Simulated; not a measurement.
# AlN (P6_3mc): Zn_Al, q = 0, part 2 of 3

Wanted: the geometry of Zn_Al at charge 0 in AlN (P6_3mc), and the states that it brings. We take a cell of 96 host atoms with 1 Al taken out and 1 Zn put in.

Plane-wave PAW DFT, PBE; relaxation and single points of a defect supercell.

So far: Starting point; Relaxing the atoms, PBE.

## Step 3: Single point on the relaxed structure

Level of this step: plane-wave PAW DFT, PBE; single point of a neutral defect supercell on the structure relaxed with PBE.

This run also reports how far each state near the gap is spread, and the spin density at the nuclei.

Input file q0_M1.point/input.yaml:

```yaml
crystal:
  checkpoint: "../q0_M1.relax_smeared.run"
  host: checkpoint
basis:
  ecutwfc: 420
  xc_grid: 2
hamiltonian:
  xc: pbe
kpoints:
  mp_grid: { grid: [1, 1, 1] }
magnetization:
  spin_polarized: true
  initial_magnetization: 1
  spin_locking: { lock_magnetization: hard }
scf:
  occupations: { method: fermi_dirac, width: 0.01 }
  max_iter: 100
output:
  forces: true
  eigenvalues: true
  charged_corrections:
    epsilon: [4.48, 4.48, 4.7]
    static_epsilon: [8.29, 8.29, 9.84]
    defect_position: [0.666667, 0.666667, 0.500109]
  eigenstates: { localisation: true }
  populations: true
  efg: {}
  band_densities: [{ bands: [v1, v1] }, { bands: [c1, c1] }]
  write_density: true
  write_potential: true
  volumetric_format: npy
checkpoint:
  read: "../q0_M1.relax_smeared.run"
  write: "../q0_M1.point.run"
  compress: false
  write_wavefunctions: false
  write_every: 100000
```

The run is started by

```bash
> dft run input.yaml --threads 4 --pin off --max-ram 9420MiB --backend cpu --events-out ev --progress --plain --runs-dir out
```

Numbers of over 12 decimals in the logs are rounded to 6 here.

The program printed:

```text
[...]
Warning: the atoms were moved onto the symmetric positions of the space group found under crystal.symmetry.tolerance 1.0e-5 (fractional; [...]
Warning: checkpoint.read: the run can stay near the saved state's solution: 80 site(s) moved relative to the saved geometry (max |Δs| = 3.443e-6 fractional); [...]
crystal.checkpoint: the structure is that of <dir>, a `relax` run, at its step 7: its result, under pbe at a charge of 0 e; 96 atoms read, 0 with a starting moment; crystal.structure_sha256 for this input is
[...]
Crystal: 96 atoms, lattice volume = 1021.939 Å³
Basis set: ecut = 420 eV, 20001 PW (Γ), exchange–correlation on 150×150×144 points (8 copies of the dense FFT grid, shifted against one another)
Bands: 293, of which v1, the nominal top of the filled ones, is band 197 counted from 1 (196 counted from 0)
Symmetry: 6 space group operations
[...]
k-points: 1
[...]
Starting moments: Σ|m| = 1 μB on 96 of 96 sites; this step starts from the density that it was given
[...]
iter 1 solved again at ethr=1.15e-7 eV; its pass at ethr=3.10e-3 eV (dr2=4.52e-4 eV) is discarded
SCF iter   1: F=—  HF=-47140.701673 eV  |F-HF|=—  |Δ(HF+E_count)|=         —  Δρ=1.09e-6 (↑1.08e-6 ↓1.09e-6)  dr2=1.87e-9  dr2_m=1.05e-8  M=1.000 μB ∫|m|=1.125 μB  β_m=0.30  ethr=1.15e-7  ⟨swp⟩=10.5  Hψ=4681  notcnv=0  defer=1
eigensolver tolerance schedule: the retry pair's looser diagonalisation over-reported the residual by 241866.01 of it (diagonalisation noise at an unbounded share of the residual, at the tolerance the schedule requests for it); [...]
[...]
SCF iter   2: F=—  HF=-47140.702739 eV  |F-HF|=—  |Δ(HF+E_count)|=   1.07e-3  Δρ=7.58e-7 (↑7.58e-7 ↓7.53e-7)  dr2=7.59e-10  dr2_m=5.14e-9  M=1.000 μB ∫|m|=1.125 μB  β_m=0.60  ethr=1.00e-12  ⟨swp⟩=28.5  Hψ=4384  notcnv=0
SCF iter   3: F=-47140.702739 eV  HF=-47140.702739 eV  |F-HF|=1.46e-9  |Δ(HF+E_count)|=   5.34e-9  Δρ=2.68e-7 (↑1.57e-7 ↓2.68e-7)  dr2=1.45e-9  dr2_m=1.26e-10  M=1.000 μB ∫|m|=1.125 μB  ethr=1.00e-12  ⟨swp⟩=5.0  Hψ=2111  notcnv=0
SCF 1 converged in 3 iterations: F = -47140.702739 eV  dr2 = 1.45e-9
[...]
SCF converged after 3 iterations
Magnetization: 1.0000 μB (197.0000 up, 196.0000 down)
Absolute magnetization: 1.1317 μB (∫|ρ↑−ρ↓|, with the PAW one-centre terms)
[...]
Per-site moments (μB) at R_I (Å): [(5.351437883866897e-5, 0.784750), (5.35143788387367e-5, 0.784750), (6.316194552499229e-5, 0.784730), [... 93 left out ...]
Free energy (F): -47140.702739 eV
[...]
Internal energy: -47140.702663 eV  (E = F + TS)
E sigma→0 (E₀):  -47140.702701 eV
Entropy (-TS):   -0.000076 eV (-0.001 meV/atom)
Fermi energy:    7.137373 (↑ 9.017474, ↓ 7.137237) eV
[...]
--- Forces (eV/Å), atoms counted from 1 ---
  atom   1  Al     0.00008068     0.00019782     0.00016221
  atom   2  Al    -0.00008068     0.00019782     0.00016221
  [... 70 atoms left out ...]
  atom  73  Al     0.00232725     0.00134364    -0.00226104
  atom  74  Al    -0.00232725     0.00134364    -0.00226104
  atom  75  Al    -0.00000000    -0.00268728    -0.00226104
  [... 1 atom left out ...]
  atom  77  Zn    -0.00000000     0.00000000    -0.00311442
  [... 4 atoms left out ...]
  atom  82  N     -0.00121626    -0.00070221     0.00069453
  atom  83  N      0.00121626    -0.00070221     0.00069453
  atom  84  N      0.00000000     0.00140442     0.00069453
  [... 1 atom left out ...]
  atom  86  Al     0.00022176    -0.00012803     0.00164799
  atom  87  Al     0.00000000     0.00025606     0.00164799
  [... 4 atoms left out ...]
  atom  92  N      0.00000000     0.00000000     0.00208457
  [... 4 atoms left out ...]
  max |Σ_I F_I| component: 6.34e-4 eV/Å
--- PAW observables at the nuclei: V_zz in 10²¹ V/m², potentials from the cell's mean, atoms counted from 1 ---
  [... 144 lines on atoms farther from the defect left out ...]
  atom  73  Al V_zz =    +0.424846   η = 0.7412   by run symmetry: allowed
            electrostatic potential = -1231.026384 V   contact ρ = 10081.501335 e/Å³   contact ρ_s (e/Å³): all electrons +0.002920, valence +0.001897
  atom  74  Al V_zz =    +0.424846   η = 0.7412   by run symmetry: allowed
[...]
atom  75  Al V_zz =    +0.424846   η = 0.7412   by run symmetry: allowed
[...]
atom  77  Zn V_zz =    +8.398529   η = 0.0000   by run symmetry: allowed
[...]
atom  82  N  V_zz =    +1.724264   η = 0.4970   by run symmetry: allowed
[...]
atom  83  N  V_zz =    +1.724264   η = 0.4970   by run symmetry: allowed
[...]
atom  84  N  V_zz =    +1.724264   η = 0.4970   by run symmetry: allowed
[...]
atom  86  Al V_zz =    +1.145735   η = 0.1735   by run symmetry: allowed
[...]
atom  87  Al V_zz =    +1.145735   η = 0.1735   by run symmetry: allowed
[...]
atom  92  N  V_zz =    +5.263500   η = 0.0000   by run symmetry: allowed
[...]
--- Band table (eV) ---
[...]
--- Löwdin populations: 96 sites ---
  site symbol       q [e]    m [muB]
     0     Al      1.9076    -0.0008
     1     Al      1.9076    -0.0008
  [... 70 atoms left out ...]
    72     Al      1.9308    -0.0010
    73     Al      1.9308    -0.0010
    74     Al      1.9308    -0.0010
  [... 1 atom left out ...]
    76     Zn     10.4817     0.0347
  [... 4 atoms left out ...]
    81      N      6.1087     0.0751
    82      N      6.1087     0.0751
    83      N      6.1087     0.0751
  [... 1 atom left out ...]
    85     Al      1.9242    -0.0082
    86     Al      1.9242    -0.0082
  [... 4 atoms left out ...]
    91      N      5.9994     0.3080
  [... 4 atoms left out ...]
  spilling = 0.008004 (of n_electrons = 393.000000)
--- Band densities, each state counted as filled ---
  window                                       electrons  max residual (eV)  cut levels
  bands: [v1, v1]                    1.000000 + 1.000000             2.5e-6           0
  bands: [c1, c1]                    1.000000 + 1.000000             8.0e-6           0
```

Wall time 50 s (4 threads of Arm Neoverse N1, shared host); peak memory 1.9 GiB.

From eigenstates.tsv, first k-point; energies on the run's zero. The participation number counts the atoms that a state is spread over, of 96; bands count from 0.

| spin | band | energy (eV) | occupation | participation | largest share on | share |
| --- | --- | --- | --- | --- | --- | --- |
| down | 190 | 6.480 | 1.00 | 34.0 | N84 | 0.07 |
| down | 191 | 6.649 | 1.00 | 47.5 | N83 | 0.05 |
| down | 192 | 6.649 | 1.00 | 47.5 | N82 | 0.05 |
| down | 193 | 6.791 | 1.00 | 30.6 | N92 | 0.13 |
| down | 194 | 7.052 | 1.00 | 11.1 | N83 | 0.23 |
| down | 195 | 7.052 | 1.00 | 11.1 | N82 | 0.19 |
| down | 196 | 7.215 | 0.00 | 13.1 | N92 | 0.23 |
| down | 197 | 11.022 | 0.00 | 94.9 | Zn77 | 0.01 |
| down | 198 | 12.072 | 0.00 | 85.6 | Al89 | 0.02 |
| down | 199 | 12.072 | 0.00 | 85.6 | Al53 | 0.02 |
| down | 200 | 12.222 | 0.00 | 69.9 | Al85 | 0.03 |
| up | 191 | 6.603 | 1.00 | 15.4 | N92 | 0.21 |
| up | 192 | 6.628 | 1.00 | 45.4 | N83 | 0.05 |
| up | 193 | 6.628 | 1.00 | 45.4 | N84 | 0.06 |
| up | 194 | 7.009 | 1.00 | 12.1 | N83 | 0.21 |
| up | 195 | 7.009 | 1.00 | 12.1 | N82 | 0.18 |
| up | 196 | 7.017 | 1.00 | 45.8 | N92 | 0.07 |
| up | 197 | 11.011 | 0.00 | 94.9 | Zn77 | 0.01 |
| up | 198 | 12.072 | 0.00 | 85.6 | Al89 | 0.02 |
| up | 199 | 12.072 | 0.00 | 85.6 | Al53 | 0.02 |
| up | 200 | 12.215 | 0.00 | 69.9 | Al85 | 0.03 |
| up | 201 | 12.246 | 0.00 | 72.5 | Al3 | 0.02 |

Under PBE at the zone centre alone, the highest filled state is spin down, spread over 11 of 96 atoms, and the lowest empty one, 0.16 eV above it, is spin down, spread over 13 of 96 atoms.

Löwdin populations of the atoms near the centre, and their excess over far atoms of the same element, which can also hold differences between inequivalent host sites (the log counts sites from 0):

| atom | distance from the centre (Å) | electrons | excess |
| --- | --- | --- | --- |
| Zn77 | 0.03 | 10.482 | - |
| N84 | 2.01 | 6.109 | 0.083 |
| N83 | 2.01 | 6.109 | 0.083 |
| N82 | 2.01 | 6.109 | 0.083 |
| N92 | 2.05 | 5.999 | -0.026 |
| Al75 | 3.09 | 1.931 | 0.022 |
| Al74 | 3.09 | 1.931 | 0.022 |
| Al73 | 3.09 | 1.931 | 0.022 |

The largest moments in the atoms' spheres: N92 0.20, N83 0.05, N84 0.05, N82 0.05, Zn77 0.05, N96 0.03 μB.

Contact couplings A = (2/3) μ0 ge μB gN μN ρs / (2S h), for each element's most abundant magnetic isotope:

| atom | isotope | distance from the centre (Å) | contact spin density (e/Å³) | A (MHz) |
| --- | --- | --- | --- | --- |
| Zn77 | 67Zn | 0.03 | -0.536 | -22.2 |
| Al85 | 27Al | 3.10 | -0.0698 | -12.0 |
| Al86 | 27Al | 3.10 | -0.0698 | -12.0 |
| Al87 | 27Al | 3.10 | -0.0698 | -12.0 |
| N92 | 14N | 2.05 | 0.164 | 7.9 |
| Al40 | 27Al | 5.91 | -0.0231 | -4.0 |
| Al42 | 27Al | 5.91 | -0.0231 | -4.0 |
| Al64 | 27Al | 5.91 | -0.0231 | -4.0 |
| Al66 | 27Al | 5.91 | -0.0231 | -4.0 |
| Al88 | 27Al | 5.91 | -0.0231 | -4.0 |

Spin density in the ac plane at fractional y = 0.667, through the centre, with atoms of Al and N and Zn within 0.45 Å of it.

Values in e/Å³, 13 rows by 16 columns, each cell a mean:
```
0.01 0.00 0.00 0.00 0.00 0.00 0.00 0.02 0.03 0.00 0.00 0.00 0.00 0.00 0.00 0.00
0.01 0.00 0.00 0.00 0.00 0.00 0.00 0.01 0.02 0.00 0.00 0.00 0.00 0.00 0.00 0.00
0.00 0.00 0.00 0.00 0.00 0.00 0.00 0.00 0.00 0.01 0.06 0.04 0.00 0.00 0.00 0.00
0.00 0.00 0.01 0.00 0.00 0.00 0.00 0.00 0.00 0.01 0.19 0.08 0.00 0.00 0.00 0.00
0.00 0.00 0.01 0.00 0.00 0.00 0.00 0.00 0.00 0.01 0.17 0.09 0.00 0.00 0.00 0.00
0.00 0.00 0.00 0.00 0.00 0.00 0.00 0.00 0.00 0.00 0.02 0.01 0.00 0.00 0.00 0.00
0.01 0.00 0.00 0.00 0.00 0.00 0.00 0.02 0.05 0.00 0.09 0.04 0.00 0.00 0.00 0.00
0.01 0.00 0.00 0.00 0.00 0.00 0.00 0.05 0.03 0.00 0.02 0.01 0.00 0.00 0.00 0.01
0.00 0.00 0.00 0.00 0.00 0.00 0.00 0.02 0.01 0.00 0.00 0.00 0.00 0.00 0.00 0.00
0.00 0.00 0.00 0.00 0.00 0.00 0.00 0.00 0.00 0.00 0.00 0.00 0.00 0.00 0.00 0.00
0.00 0.00 0.00 0.00 0.00 0.00 0.00 0.00 0.00 0.00 0.00 0.00 0.00 0.00 0.00 0.00
0.00 0.00 0.00 0.00 0.00 0.00 0.00 0.00 0.00 0.00 0.00 0.00 0.00 0.00 0.00 0.00
0.00 0.00 0.00 0.00 0.00 0.00 0.00 0.01 0.01 0.00 0.00 0.00 0.00 0.00 0.00 0.00
```
Columns run along a (10.8 Å), rows up along c (10.0 Å). Atoms in or near the plane, at fractional coordinates: Al at (0.00, 0.25), Al at (0.17, 0.50), N at (0.17, 0.19), N at (0.00, 0.44), Al at (0.00, 0.75), Al at (0.17, 0.00), N at (0.17, 0.69), N at (0.00, 0.94), Al at (0.50, 0.25), Zn at (0.67, 0.50), N at (0.67, 0.19), N at (0.49, 0.44), Al at (0.50, 0.75), Al at (0.67, 0.00) and more.

Valence density in the ac plane at fractional y = 0.667, through the centre, with atoms of Al and N and Zn within 0.45 Å of it. It is the smooth field of the valence electrons, not physical close to the nuclei.

Ten steps, logarithmic in the rise over the least value, from '_' (0 e/Å³) to '@' (24 e/Å³), each cell a mean:
```
++==--..________________..--++++==--..________________..--++
++++--..________________..==++++++--..________________..--++
==--::..________________..::====--::..________________..::==
::::..____________________..::::::..____________________..::
..............__________________............________________
____..::----::..__________________..--====--::______________
____::==++++==::..________________::==++++++--..____________
__..::==++++++::..______________..::--++++==::..____________
____..::====--::__________________..::----::..______________
______..::::::..____________________..::::....______________
........__________________..........::++**==..____________..
----::..________________..::----::::==%%@@##::________..::--
++==--..________________::==++++==::==%%@@**::________..--++
++++--..________________::==++++==::::--==::..________..--++
==--::..________________..--====--........____________..::==
::::..____________________..::::::..____________________..::
____..........____________________..........________________
____..::----::..__________________..::----::..______________
____::==++++==::..________________::==++++==::..____________
__..::==++++++::..______________..::==++++++--..____________
____..--====--::__________________..--====--::______________
______..::::::..____________________..::::::..______________
........____________________..........____________________..
--::::..________________..::------::..________________..::--
```
Columns run along a (10.8 Å), rows up along c (10.0 Å). Atoms in or near the plane, at fractional coordinates: Al at (0.00, 0.25), Al at (0.17, 0.50), N at (0.17, 0.19), N at (0.00, 0.44), Al at (0.00, 0.75), Al at (0.17, 0.00), N at (0.17, 0.69), N at (0.00, 0.94), Al at (0.50, 0.25), Zn at (0.67, 0.50), N at (0.67, 0.19), N at (0.49, 0.44), Al at (0.50, 0.75), Al at (0.67, 0.00) and more.

Electrostatic potential energy in the ac plane at fractional y = 0.667, through the centre, with atoms of Al and N and Zn within 0.45 Å of it. With pseudopotentials it is smooth inside the atoms' cores, unlike the true potential.

Values in eV, 13 rows by 16 columns, each cell a mean:
```
-35  -2  -5  -5   6  11  10 -24 -36  -2  -5  -5   6  11   9 -23
 -9   8   6   7  10  11  10  -3  -8   8   6   7  10  11  10  -2
 -4   2   9  10  10  10   5  -5  -4   3   6   8  10  10   5  -5
 -3  -3 -29 -15  10  10   4  -5  -3  -3 -35 -20  10  10   4  -5
  2   6 -19  -8  11  11  10   4   2   7 -11  -2  11  11  10   4
 10   4  -4  -3   7  10  10  10  10   5 -12  -7   9  11  10  10
-16  -3  -1  -5   4  10   9 -11 -11  -4 -32 -24   6  10  10  -8
-28   3  -2   0   9  11  10 -25 -24   6  -6  -1  10  11  10 -18
 -2   6  10  10  10  11   9  -1  -2   7  10  10  10  11   8   0
 -1  -1  -5   2   9  10   4  -4  -1  -1  -4   2  10  10   3  -4
 -4   0 -37 -21  10  11   8  -3  -4   0 -37 -21  10  11   8  -3
  9   8  -3   1  10  11  10   9   9   8  -3   2  10  11  10   9
  5   0  -2  -5   5  10  10   7   5   0  -3  -5   5  10   9   7
```
Columns run along a (10.8 Å; values clipped at the 3rd and 97th percentile), rows up along c (10.0 Å). Atoms in or near the plane, at fractional coordinates: Al at (0.00, 0.25), Al at (0.17, 0.50), N at (0.17, 0.19), N at (0.00, 0.44), Al at (0.00, 0.75), Al at (0.17, 0.00), N at (0.17, 0.69), N at (0.00, 0.94), Al at (0.50, 0.25), Zn at (0.67, 0.50), N at (0.67, 0.19), N at (0.49, 0.44), Al at (0.50, 0.75), Al at (0.67, 0.00) and more.

[end of part 2 of 3]

[Logs are printed without paths, hosts, clocks, repeated set-up lines and the standing remarks that a program may print on its own settings, such as how far it seeks lower states.]

[Hosts, paths, dates, database ids (printed as entryN), source tags and the programs' standing remarks are cut or masked in the printed files.]

[A defect's name tells the site on which it was built; relaxed atoms can leave that site.]

[For some hosts the program warned that the k-mesh of the response run may be too coarse for force constants and the static dielectric constant; such warnings are not shown here.]
